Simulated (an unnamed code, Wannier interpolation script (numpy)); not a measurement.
# CoPd: Hall response under strain, part 2 of 2

Aim: follow the Hall conductivities of CoPd as the cell is strained.

unnamed code; PBEsol, plane waves, spinors with spin–orbit coupling; Wannier interpolation.

So far. Step 5 (SCF on spinors, the unnamed code): The run ends ferromagnetic, in the typed pattern. Step 6 (Wannier functions): The run wrote the overlaps, projections and energies for the next step.

## 7. Interpolation on dense meshes

Level of this step: Wannier interpolation of PBEsol plane-wave DFT on spinors with spin-orbit coupling, norm-conserving fully relativistic potentials; rigid bands, intrinsic parts; majority spin along the axis (Wannier interpolation script (numpy)).

The script again builds its own model from the overlaps and sums it.

The input, berry.in:

```
seed = w
model = projections
fermi_energy = 20.10777
temperature = 100
threads = 2
electrons = 19
moments = -0.000 -0.000 1.808  -0.000 -0.000 0.270
meshes = 12 12 12  30 30 30  48 48 48
reduce_mesh = true
outer_window = 11.4 63.99
frozen_window = 11.4 23.11
subspace_iterations = 15
spread_steps = 150
start = atomic
broadening = 0.05
plane = -0.5 -0.0 -0.5  1 0 0  0 0 1
plane_points = 61
node_window = 0.2
node_mesh = 14
tight_binding_limit = true
bands_file = bands.tsv
path = 0 0 0  0.5 0.5 0.5  0.81149967 0.18850033 0.5  0.5 -0.18850033 0.18850033  0.5 8e-10 1e-10  0 0 0
check_window = 1.5
```

The run is started by

```
python berry.py berry.in
```

Numbers of over 12 decimals in the logs are rounded to 6 here.

What it wrote:

```text
Wannier interpolation of Berry-phase quantities

 bands 86, functions 36, k-points 216 (6 6 6), neighbours 8
 states in the outer window: 58 to 69; frozen: 20 to 24
 subspace: Omega_I = 23.9909 A^2 after 15 iterations; least singular value of the projections 3.30e-02; spread descent 62 steps; share on the trial orbitals 0.9923
 total spread 38.8978 A^2
   n      centre (A)                     spread (A^2)
   1    0.0000    0.0000    0.0000     1.3764
   2    0.0000    0.0000    0.0000     1.3926
   3    0.0000    0.0000    0.0000     1.7394
   4    0.0000    0.0000    0.0000     1.7737
   5    0.0000    0.0000    0.0000     1.5926
   6    0.0000    0.0000    0.0000     1.6389
[...]
sums are averaged over 12 operations of the point group (6 with time reversal)
 Fermi level of the model for 19 electrons at 100 K: 20.0722 eV (-36 meV from the typed one)

 bands on the path within 1.5 eV of the Fermi level: miss against the run's own, r.m.s. 3.4 meV, largest 36 meV (1074 levels)
 model ready after 52 s

 anomalous Hall conductivity at the Fermi level (S/cm)
   mesh            T = 0: yz          zx          xy    |  T: yz          zx          xy       seconds   points summed
   12   12   12          0.0         0.0       180.6  |         0.0         0.0       140.5       3.4      1728
   30   30   30          0.0         0.0       100.0  |         0.0         0.0        30.4       7.6      4104
   48   48   48          0.0         0.0       -78.2  |         0.0         0.0      -332.2      25.4     14040
 mesh 12 12 12: spin Hall z:xy x:yz y:zx     386.7    2009.1     433.8; orbital     688.2    2530.8    2956.5; Nernst   0.000   0.000  -0.410
 mesh 30 30 30: spin Hall z:xy x:yz y:zx     500.2    2312.5     827.2; orbital     442.0    2725.8    3035.4; Nernst   0.000   0.000  -0.762
 mesh 48 48 48: spin Hall z:xy x:yz y:zx     337.9    1655.0     770.5; orbital     582.8    2591.8    2846.3; Nernst   0.000   0.000  -1.992
 without the off-diagonal position elements, mesh 30 30 30, at T:         0.0         0.0        35.3
 largest part removed by the averaging on the shifted mesh 12 12 12 (noise of model and mesh): ahc 82, shc 798, ohc 309

 at the Fermi level, T = 100 K: states below 18.990, density of states 2.014 /eV a cell
 anomalous Nernst conductivity yz zx xy (A/(m K)):     0.000     0.000    -1.992
 plasma energies xx yy zz (eV):    6.052    6.052    5.974
 spin moment of the model (muB):    0.000    0.000    2.157
 orbital moment about the atoms (muB):   0.0000   0.0000   0.1368
 spin Hall conductivity ((hbar/e) S/cm); rows current, columns field
   x        79.7        0.0        0.0
             0.0      -79.7     1655.0
             0.0     -770.5        0.0
   y         0.0      -79.7    -1655.0
           -79.7        0.0        0.0
           770.5        0.0        0.0
   z         0.0      337.9        0.0
          -337.9        0.0        0.0
             0.0        0.0        0.0
 orbital (atom-centred) Hall conductivity ((hbar/e) S/cm); rows current, columns field
   x      -474.4        0.0        0.0
             0.0      474.4     2591.8
             0.0    -2846.3        0.0
   y         0.0      474.4    -2591.8
           474.4        0.0        0.0
          2846.3        0.0        0.0
   z         0.0      582.8        0.0
          -582.8        0.0        0.0
             0.0        0.0        0.0
[...]
curvature map on 61 x 61 points: largest |Omega| x y z (A^2)      248.0      143.4       78.7

 touching points of neighbouring bands within 0.2 eV: 24 found (23 s; the search isn't exhaustive)
    k (fractional)              lower band  E-EF (eV)  Chern number
  -0.4902  -0.0008  -0.4902       15      -0.184 line or unresolved
  -0.4903  -0.4903  -0.0007       15      -0.184 line or unresolved
  -0.0008  -0.4902  -0.4902       15      -0.184 line or unresolved
  -0.0016   0.0021   0.0021       21       0.187 line or unresolved
   0.0016  -0.0021  -0.0021       21       0.187 line or unresolved
   0.1099   0.1099  -0.4087       18      -0.012 line or unresolved
   0.1098  -0.4088   0.1099       18      -0.012 line or unresolved
  -0.4088   0.1098   0.1099       18      -0.012 line or unresolved
  -0.1645  -0.0655   0.4497       18       0.008 line or unresolved
  -0.0655  -0.1645   0.4497       18       0.008 line or unresolved
  -0.0656   0.4496  -0.1644       18       0.008 line or unresolved
   0.4496  -0.0656  -0.1644       18       0.008 line or unresolved
   0.4498  -0.1645  -0.0655       18       0.008 line or unresolved
  -0.1645   0.4498  -0.0655       18       0.008 line or unresolved
  -0.0022   0.0018  -0.0015       21       0.187 line or unresolved
   0.1645   0.0655  -0.4497       18       0.008 line or unresolved
   0.0655   0.1645  -0.4497       18       0.008 line or unresolved
   0.1645  -0.4498   0.0655       18       0.008 line or unresolved
  -0.4498   0.1645   0.0655       18       0.008 line or unresolved
  -0.4496   0.0656   0.1644       18       0.008 line or unresolved
   0.0656  -0.4496   0.1644       18       0.008 line or unresolved
  -0.1099  -0.1099   0.4087       18      -0.012 line or unresolved
  -0.1098   0.4088  -0.1099       18      -0.012 line or unresolved
   0.4088  -0.1098  -0.1099       18      -0.012 line or unresolved

 done after 128 s
```

Elapsed: 2.1 min, on 2 threads of Arm Neoverse V1, shared host; peak memory 0.98 GiB; 2.9 min of CPU time.

Counting electrons on the dense mesh moves the Fermi energy by -36 meV from the typed one; the mesh and smearing of the self-consistent run and the miss of the model all enter. All sums of the script use the moved value.

The model follows the run's bands within 1.5 eV of the Fermi energy to 3.4 meV r.m.s. and 36 meV at worst, inside the 50 and 400 meV that were set as limits.

On the meshes from coarse to fine the Hall conductivity along the spin axis at 100 K reads 141, 30 and -332 S/cm. The last step changes it by about 109 %, so the sum is not converged.

On the meshes from coarse to fine the spin Hall component z:xy at 100 K reads 387, 500 and 338 (hbar/e) S/cm. The last step changes it by about 48 %, so the sum is not converged.

## 8. The other members

The remaining members follow the same steps, on meshes that follow the cell. Their meshes and the values on the three meshes of the zone sum are listed; a run whose values don't stand shows the reason.

| run | SCF mesh | Wannier mesh | finest sum | net moment (μB) | Hall value where the run is magnetic, else spin Hall, on the three meshes |
| --- | --- | --- | --- | --- | --- |
| axial strain -0.040 | 9×9×9 | 6×6×6 | 42×42×42 | 2.13 | 248, -371, 18 |
| axial strain -0.020 | 9×9×9 | 6×6×6 | 48×48×48 | 2.11 | 45, -21, -12 |
| axial strain +0.080 | 9×9×9 | 6×6×6 | 48×48×48 | 2.14 | -498, -969, -821 |

## 9. Trends

| run | Hall conductivity along the spin axis (S/cm) | spin Hall conductivity ((hbar/e) S/cm) | miss along the path near the Fermi energy, r.m.s. (eV) | core-minutes |
| --- | --- | --- | --- | --- |
| unstrained | -220 | 316 | 0.00337 | 42 |
| volume strain -0.060 | -332 | 338 | 0.00337 | 39 |
| axial strain -0.040 | 18 | 299 | 0.00252 | 16 |
| axial strain -0.020 | -12 | 329 | 0.00279 | 18 |
| axial strain +0.080 | -821 | 263 | 0.00423 | 40 |

The runs together. Table of anomalous Hall conductivity by shift of the Fermi energy, zero at the neutral filling:

| shift of the Fermi energy (eV) | unstrained (S/cm) | volume strain -0.060 (S/cm) | axial strain -0.040 (S/cm) | axial strain -0.020 (S/cm) | axial strain +0.080 (S/cm) |
| --- | --- | --- | --- | --- | --- |
| -1.50 | -630 | -794 | -768 | -426 | -1572 |
| -1.35 | -1513 | -1442 | -1798 | -1638 | -1416 |
| -1.20 | -2614 | -2898 | -2037 | -2608 | -836 |
| -1.05 | -2449 | -3377 | -3466 | -3277 | -1404 |
| -0.90 | -2109 | -1435 | -2209 | -2171 | -2019 |
| -0.75 | -1297 | -1701 | -1655 | -1313 | -1526 |
| -0.60 | -1516 | -1547 | -1020 | -1491 | -834 |
| -0.45 | -804 | -875 | -952 | -785 | -542 |
| -0.30 | -243 | -200 | -750 | -322 | -850 |
| -0.15 | -466 | -589 | 533 | 213 | -1150 |
| 0.00 | -220 | -332 | 18.4 | -12.4 | -821 |
| 0.15 | 178 | 142 | 175 | 213 | -505 |
| 0.30 | 419 | 437 | 442 | 379 | -256 |
| 0.45 | 190 | 133 | 543 | 332 | 617 |
| 0.60 | 1032 | 986 | 1541 | 1395 | 962 |
| 0.75 | 1306 | 1604 | 1597 | 1610 | 723 |
| 0.90 | 869 | 961 | 561 | 836 | 876 |
| 1.05 | 335 | 1008 | 289 | 296 | 882 |
| 1.20 | 202 | 232 | 174 | 200 | 239 |
| 1.35 | 139 | 170 | 131 | 133 | 163 |
| 1.50 | 97.8 | 115 | 92.2 | 96.1 | 103 |

## 10. Results

| Item | Value |
| --- | --- |
| Hall conductivity along the spin axis, unstrained | -220 S/cm, in doubt |
| Hall conductivity along the spin axis, volume strain -0.060 | -332 S/cm, in doubt |
| Hall conductivity along the spin axis, axial strain -0.040 | 18 S/cm, in doubt |
| Hall conductivity along the spin axis, axial strain -0.020 | -12 S/cm, in doubt |
| Hall conductivity along the spin axis, axial strain +0.080 | -821 S/cm, in doubt |

**Reading.** The Hall conductivity along the spin axis spans -821 to 18, but some of these values are in doubt, so no trend is shown. Atoms moved with the cell and were not relaxed. In doubt for unstrained: the Hall value (not converged in the mesh; on the coarsest mesh the averaging over the point group removed a part that isn't small against it) and the spin Hall value (not converged in the mesh; on the coarsest mesh the averaging over the point group removed a part that isn't small against it). In doubt for volume strain -0.060: the Hall value (not converged in the mesh) and the spin Hall value (not converged in the mesh; on the coarsest mesh the averaging over the point group removed a part that isn't small against it). In doubt for axial strain -0.040: the Hall value (not converged in the mesh; on the coarsest mesh the averaging over the point group removed a part that isn't small against it) and the spin Hall value (not converged in the mesh; on the coarsest mesh the averaging over the point group removed a part that isn't small against it). In doubt for axial strain -0.020: the Hall value (the coarsest mesh lies far off, so two meshes alone agree; on the coarsest mesh the averaging over the point group removed a part that isn't small against it) and the spin Hall value (not converged in the mesh; on the coarsest mesh the averaging over the point group removed a part that isn't small against it). In doubt for axial strain +0.080: the Hall value (not converged in the mesh; on the coarsest mesh the averaging over the point group removed a part that isn't small against it) and the spin Hall value (not converged in the mesh; on the coarsest mesh the averaging over the point group removed a part that isn't small against it). The net moments of the self-consistent runs, an atom, are 1.05 μB (unstrained), 1.05 μB (volume strain -0.060), 1.06 μB (axial strain -0.040), 1.06 μB (axial strain -0.020) and 1.07 μB (axial strain +0.080). The last mesh step of the sums reaches 390 S/cm, and differences under that aren't resolved. The key l_leaves_out is set in some of the runs alone, so the orbital Hall values in their logs rest on different operators. Axial strain changes the main axis by the stated share at fixed volume. Only the intrinsic part is computed; wherever there are carriers, scattering adds side-jump and skew parts of either sign. The typed magnetic state was kept; it was not shown to be the lowest, and a real sample may order otherwise. The cell comes from a database of computed structures and need not be a phase that has been made.

[Logs and program files are shortened in this print: banners, set-up blocks, solver, clock and traceback lines can be left out without a mark of their own.]

[Logs are printed without paths, hosts, clocks, repeated set-up lines and the standing remarks that a program may print on its own settings, such as how far it seeks lower states.]

[Hosts, paths, dates, database ids (printed as entryN), source tags and the programs' standing remarks are cut or masked in the printed files.]

[Where a cell is said to come from a database of computed structures, the database is the Materials Project.]

[Lattice constants of own cells that a recipe calls measured were typed without a cited source.]
